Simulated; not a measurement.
# Cost against accuracy in the optics of CoSi2

Aim: to see which settings the spectrum of CoSi2 depends on, and what each costs. The cell comes from an older database entry, whose edges can differ from later determinations, mostly by under a per cent.

Main program and level: unnamed code; DFT, PBE, plane-wave PAW, default files, scalar-relativistic, independent-particle optical response without local fields.

The database entry behind the starting cell differs from later determinations by our own check (0.1 to 0.3 % short, probably kX units), so it need not match the best structure at ambient conditions.

### Step 1. The starting structure

The structure is cubic, space group Fm-3m (No. 225). Conventional cell: a = 5.356 Å, b = 5.356 Å, c = 5.356 Å, α = 90.00°, β = 90.00°, γ = 90.00°. Co has 8 Si at 2.32 Å nearest. Nearest to Si lie 4 Co at 2.32 Å. Farther neighbours are not listed.

As a file:

```cif
data_structure
_symmetry_space_group_name_H-M 'P 1'
_symmetry_Int_Tables_number 1
_cell_length_a 3.7873
_cell_length_b 3.7873
_cell_length_c 3.7873
_cell_angle_alpha 60.000
_cell_angle_beta 60.000
_cell_angle_gamma 60.000
_cell_volume 38.41
loop_
_atom_site_label
_atom_site_type_symbol
_atom_site_fract_x
_atom_site_fract_y
_atom_site_fract_z
_atom_site_occupancy
Co1 Co 0.00000 0.00000 0.00000 1
Si2 Si 0.75000 0.75000 0.75000 1
Si3 Si 0.25000 0.25000 0.25000 1
```

### Step 2. Spectrum

The spectrum is a sum over vertical transitions between filled and empty bands at the fixed density, so many empty bands are needed.

Input file input.yaml:

```yaml
crystal:
  lattice:
    - [0.0, 2.678, 2.678]
    - [2.678, 0.0, 2.678]
    - [2.678, 2.678, 0.0]
  atoms:
    - { symbol: Co, position: [0.0, 0.0, 0.0] }
    - { symbol: Si, position: [0.75, 0.75, 0.75] }
    - { symbol: Si, position: [0.25, 0.25, 0.25] }
kpoints:
  mp_grid: { grid: [10, 10, 10] }
scf:
  occupations: { method: fermi_dirac, width: 0.05 }
hamiltonian:
  xc: pbe
  pseudopotentials: { kind: paw }
output:
  optics:
    e_range: [0, 20]
    de: 0.05
    sigma: 0.15
    drude_damping: 0.1
    nscf_kmesh: { grid: [12, 12, 12] }
    bands: { spectra_wanted_up_to: 20 }
```

Run with:

```console
$ dft run input.yaml --threads 4 --pin off --max-ram 8192MiB --backend cpu --events-out ev --progress --plain --runs-dir out
```

Numbers of over 12 decimals in the logs are rounded to 6 here.

Output:

```text
[...]
Crystal: 3 atoms, lattice volume = 38.412 Å³
Basis set: ecut = 420 eV, 749 PW (Γ)
Bands: 17, of which v1, the nominal top of the filled ones, is band 13 counted from 1 (12 counted from 0)
[...]
Space group: Fm-3m (ITA 225), of the structure as read, at distance tolerance 3.4e-5 Å
k-points: 47 of 1000
[...]
SCF 1 converged in 11 iterations: F = -6399.180029 eV  dr2 = 2.24e-13
[...]
SCF converged after 11 iterations
Free energy (F): -6399.180029 eV
[...]
Fermi energy:    12.880119 eV
[...]
(head of the table of spectra)
# intraband_term = drude
# n_periodic_directions = 3
# eps1_interband_at_0(xx yy zz xy xz yz) = 55.747034 55.747034 55.747034 -0.000000 -0.000000 -0.000000
# eps1_interband_at_0_completed(xx yy zz) = 55.812875 55.812875 55.812875
# k_sum = mesh_cells
# eps2_relative_error = 0.0020
# drude_weight_relative_error = 0.0088
# eps1_interband_at_0_relative_error = 0.0081
# f_sum_interband_n_eff(xx yy zz) = 12.008005 12.008005 12.008005
# f_sum_interband_n_eff_momentum_only(xx yy zz) = 11.291342 11.291342 11.291342
# fermi_ev = 12.870862
# fermi_mp_grid = 12 12 12
# fermi_mp_shift = 0 0 0
# occupation_method = fermi_dirac
# smearing_width_ev = 5e-2
# drude_damping_ev = 1e-1
# drude_plasma_energy_squared_ev2(xx yy zz xy xz yz) = 40.154968 40.154968 40.154968 0.000000 0.000000 0.000000
# drude_plasma_energy_ev(xx yy zz) = 6.336795 6.336795 6.336795
# f_sum_intraband_n_eff(xx yy zz) = 1.118630 1.118630 1.118630
# f_sum_n_eff(xx yy zz) = 13.126635 13.126635 13.126635 of n_electrons = 25.000000
```

Wall time 8.8 s (4 threads of Intel Xeon Platinum 8375C at 2.90GHz (Ice Lake), shared host); peak memory 1 GiB.

This run has no spin polarisation, although Co can carry a moment.

Read-outs, printed or worked out from the files:

| Quantity | Value |
| --- | --- |
| main peak of the optical conductivity above 1 eV, first axis | 5.394 eV |
| Drude plasma energy, first axis | 6.337 eV |
| bands summed | 35 |
| spectra valid up to | 26.95 eV |
| program's estimate of the k-sum error in Im epsilon | 0.2 % |
| electrons in the f-sum | 13.13 |

The Im ε, any direction has structure finer than the step of the table below, so its rows give means over 1 eV, whole bins alone (the curve runs from 0.3 to 20 eV). Peaks (eV: height): 2.9: 16.8, 5.4: 24.0.

Table of Im ε, any direction by photon energy; means over each step:

photon energy (eV), Im ε, any direction and a bar:
```
        1         20 ##############################
        2          7 ##########
        3         13 ###################
        4         11 #################
        5         15 ######################
        6         17 ##########################
        7          9 #############
        8          6 ########
        9          4 #####
       10          2 ###
       11          2 ##
       12          1 ##
       13          1 #
       14          1 #
       15          1 
       16          1 
       17          0 
       18          0 
       19          0
```

### Step 3. Functional LDA

The cell stays as it is, so only the potential changes with the functional.

This step: DFT, LDA, plane-wave PAW, default files, scalar-relativistic, independent-particle optical response without local fields.

input.yaml: that of step 2 with these lines changed.

```diff
@@ -14,3 +14,3 @@
 hamiltonian:
-  xc: pbe
+  xc: lda
   pseudopotentials: { kind: paw }
```

Output:

```text
[...]
Crystal: 3 atoms, lattice volume = 38.412 Å³
Basis set: ecut = 420 eV, 749 PW (Γ)
Bands: 17, of which v1, the nominal top of the filled ones, is band 13 counted from 1 (12 counted from 0)
[...]
k-points: 47 of 1000
[...]
SCF 1 converged in 10 iterations: F = -6281.878398 eV  dr2 = 5.45e-12
[...]
SCF converged after 10 iterations
Free energy (F): -6281.878398 eV
[...]
Fermi energy:    12.616470 eV
[...]
(head of the table of spectra)
# intraband_term = drude
# n_periodic_directions = 3
[...]
# eps1_interband_at_0_completed(xx yy zz) = 57.229592 57.229592 57.229592
# k_sum = mesh_cells
# eps2_relative_error = 0.0005
# drude_weight_relative_error = 0.0047
# eps1_interband_at_0_relative_error = 0.0037
# f_sum_interband_n_eff(xx yy zz) = 11.933554 11.933554 11.933554
# f_sum_interband_n_eff_momentum_only(xx yy zz) = 11.282765 11.282765 11.282765
# fermi_ev = 12.604979
# fermi_mp_grid = 12 12 12
# fermi_mp_shift = 0 0 0
# occupation_method = fermi_dirac
# smearing_width_ev = 5e-2
# drude_damping_ev = 1e-1
[...]
# drude_plasma_energy_ev(xx yy zz) = 6.372272 6.372272 6.372272
# f_sum_intraband_n_eff(xx yy zz) = 1.131190 1.131190 1.131190
# f_sum_n_eff(xx yy zz) = 13.064745 13.064745 13.064745 of n_electrons = 25.000000
```

It took 13 s on 4 threads; peak memory 1.1 GiB; 49 s of CPU time.

This step gave:

| Property | Result |
| --- | --- |
| main peak of the optical conductivity above 1 eV, first axis | 5.349 eV |
| Drude plasma energy, first axis | 6.372 eV |
| spectra valid up to | 26.79 eV |
| program's estimate of the k-sum error in Im epsilon | 0.05 % |
| electrons in the f-sum | 13.06 |

The Im ε has structure finer than the step of the table below, so its rows give means over 1 eV, whole bins alone (the curve runs from 0.3 to 20 eV). Peaks (eV: height): base run 2.9: 16.8, 5.4: 24.0; functional LDA 2.9: 17.5, 5.3: 23.7.

The runs together. Table of Im ε by photon energy; means over each step:

```csv
photon energy (eV),base run,functional LDA
1,19.7,19.6
2,6.75,7.21
3,12.9,13.0
4,11.1,11.2
5,14.8,15.4
6,17.4,16.9
7,8.72,8.49
8,5.79,5.63
9,3.54,3.45
10,2.43,2.39
11,1.92,1.90
12,1.39,1.38
13,0.941,0.929
14,0.753,0.746
15,0.616,0.615
16,0.558,0.557
17,0.447,0.448
18,0.361,0.363
19,0.351,0.351
```

The conductivity's main peak above 1 eV goes from 5.39 to 5.35 eV and the Drude plasma energy along the first axis goes from 6.34 to 6.37 eV, at 1.5 times the base run's time.

### Step 4. Functional r2SCAN

The geometry of step 2 again, with the functional and the cutoff changed.

One rung up from the GGA: a meta-GGA.

This step: DFT, r2SCAN, plane-wave PAW, default files, scalar-relativistic, independent-particle optical response without local fields.

input.yaml: that of step 3 with these lines changed.

```diff
@@ -14,3 +14,3 @@
 hamiltonian:
-  xc: lda
+  xc: r2scan
   pseudopotentials: { kind: paw }
```

Total energies of two functionals don't compare. The cutoff isn't typed and follows the default for these files.

Output:

```text
[...]
Crystal: 3 atoms, lattice volume = 38.412 Å³
Basis set: ecut = 500 eV, 941 PW (Γ), exchange–correlation on 120×120×120 points (64 copies of the dense FFT grid, shifted against one another)
Bands: 17, of which v1, the nominal top of the filled ones, is band 13 counted from 1 (12 counted from 0)
[...]
k-points: 47 of 1000
[...]
SCF 1 converged in 12 iterations: F = -6410.887330 eV  dr2 = 6.70e-12
[...]
SCF converged after 12 iterations
Free energy (F): -6410.887330 eV
[...]
Fermi energy:    12.781479 eV
[...]
(head of the table of spectra)
# intraband_term = drude
# n_periodic_directions = 3
[...]
# eps1_interband_at_0_completed(xx yy zz) = 51.701174 51.701174 51.701174
# k_sum = mesh_cells
# eps2_relative_error = 0.0020
# drude_weight_relative_error = 0.0034
# eps1_interband_at_0_relative_error = 0.0097
# f_sum_interband_n_eff(xx yy zz) = 12.702272 12.702272 12.702272
# f_sum_interband_n_eff_momentum_only(xx yy zz) = 10.733744 10.733744 10.733744
# fermi_ev = 12.772538
# fermi_mp_grid = 12 12 12
# fermi_mp_shift = 0 0 0
# occupation_method = fermi_dirac
# smearing_width_ev = 5e-2
# drude_damping_ev = 1e-1
[...]
# drude_plasma_energy_ev(xx yy zz) = 6.451932 6.451932 6.451932
# f_sum_intraband_n_eff(xx yy zz) = 1.159649 1.159649 1.159649
# f_sum_n_eff(xx yy zz) = 13.861921 13.861921 13.861921 of n_electrons = 25.000000
```

The job ended after 13 s (4 threads; peak memory 1.1 GiB).

Numbers from this step:

| Property | Result |
| --- | --- |
| main peak of the optical conductivity above 1 eV, first axis | 5.809 eV |
| Drude plasma energy, first axis | 6.452 eV |
| spectra valid up to | 28.57 eV |
| program's estimate of the k-sum error in Im epsilon | 0.2 % |
| electrons in the f-sum | 13.86 |

The Im ε has structure finer than the step of the table below, so its rows give means over 0.5 eV, whole bins alone (the curve runs from 0.3 to 20 eV). Peaks (eV: height): base run 2.90: 16.8, 5.40: 24.0; functional r2SCAN 3.30: 15.5, 4.45: 11.3, 5.80: 22.

The runs together. The Im ε by photon energy; means over each step:

```csv
photon energy (eV),base run,functional r2SCAN
1.0,12.3,13.9
1.5,5.29,4.80
2.0,6.23,4.77
2.5,11.1,6.68
3.0,14.6,12.3
3.5,9.29,12.5
4.0,11.7,9.15
4.5,11.0,10.8
5.0,12.8,8.86
5.5,20.9,14.1
6.0,18.7,18.9
6.5,11.6,16.3
7.0,8.61,11.0
7.5,7.24,8.26
8.0,5.74,6.89
8.5,4.47,5.64
9.0,3.51,4.48
9.5,2.83,3.52
10.0,2.41,2.84
10.5,2.11,2.44
11.0,1.93,2.12
11.5,1.71,1.93
12.0,1.35,1.73
12.5,1.17,1.44
13.0,0.899,1.17
13.5,0.832,0.991
14.0,0.753,0.810
14.5,0.661,0.785
15.0,0.617,0.684
15.5,0.580,0.618
16.0,0.562,0.579
16.5,0.528,0.552
17.0,0.443,0.538
17.5,0.375,0.498
18.0,0.364,0.411
18.5,0.355,0.349
19.0,0.351,0.348
19.5,0.328,0.337
```

The conductivity's main peak above 1 eV goes from 5.39 to 5.81 eV and the Drude plasma energy along the first axis goes from 6.34 to 6.45 eV, at 1.5 times the base run's time.

### Step 5. Runs side by side

Times are for 4 threads of Intel Xeon Platinum 8375C at 2.90GHz (Ice Lake), shared host. Results by setting:

```csv
no.,run,"main peak of the optical conductivity above 1 eV, first axis (eV)","Drude plasma energy, first axis (eV)",time,memory (GiB)
1,spectrum,5.394,6.337,8.8 s,1.0
2,functional LDA,5.349,6.372,13 s,1.1
3,functional r2SCAN,5.809,6.452,13 s,1.1
```

### Step 6. What came out

```json
{
 "main peak of the optical conductivity above 1 eV, first axis": "5.39 eV",
 "Drude plasma energy, first axis": "6.34 eV"
}
```

**Reading.** The Drude plasma energy along the first axis moves most in “functional r2SCAN” (+2 %). It changes by under 1 % in “functional LDA”. Along x the bare Drude plasma energy is 6.3 eV; Re ε first rises through zero at 1.73 eV, far lower, because interband transitions screen the carriers. Im ε is 5.6 there, so the loss peak at that energy is weak. In the base run ε includes the program's bounded estimate of what the bands above those summed add. The carriers' damping of 0.1 eV is typed, not computed; at 0.8 eV the carriers give 34 % of Im ε along the first axis; the rest comes from the sum over bands, which at low energy also holds close bands and the noise of the mesh. The run has no spin polarisation; magnetic order or correlation, untested here, could change the spectrum. The Fermi-Dirac width of 0.05 eV acts as an electron temperature of 580 K in the carriers' term.

[Logs are printed without paths, hosts, clocks, repeated set-up lines and the standing remarks that a program may print on its own settings, such as how far it seeks lower states.]

[Hosts, paths, dates, database ids (printed as entryN), source tags and the programs' standing remarks are cut or masked in the printed files.]
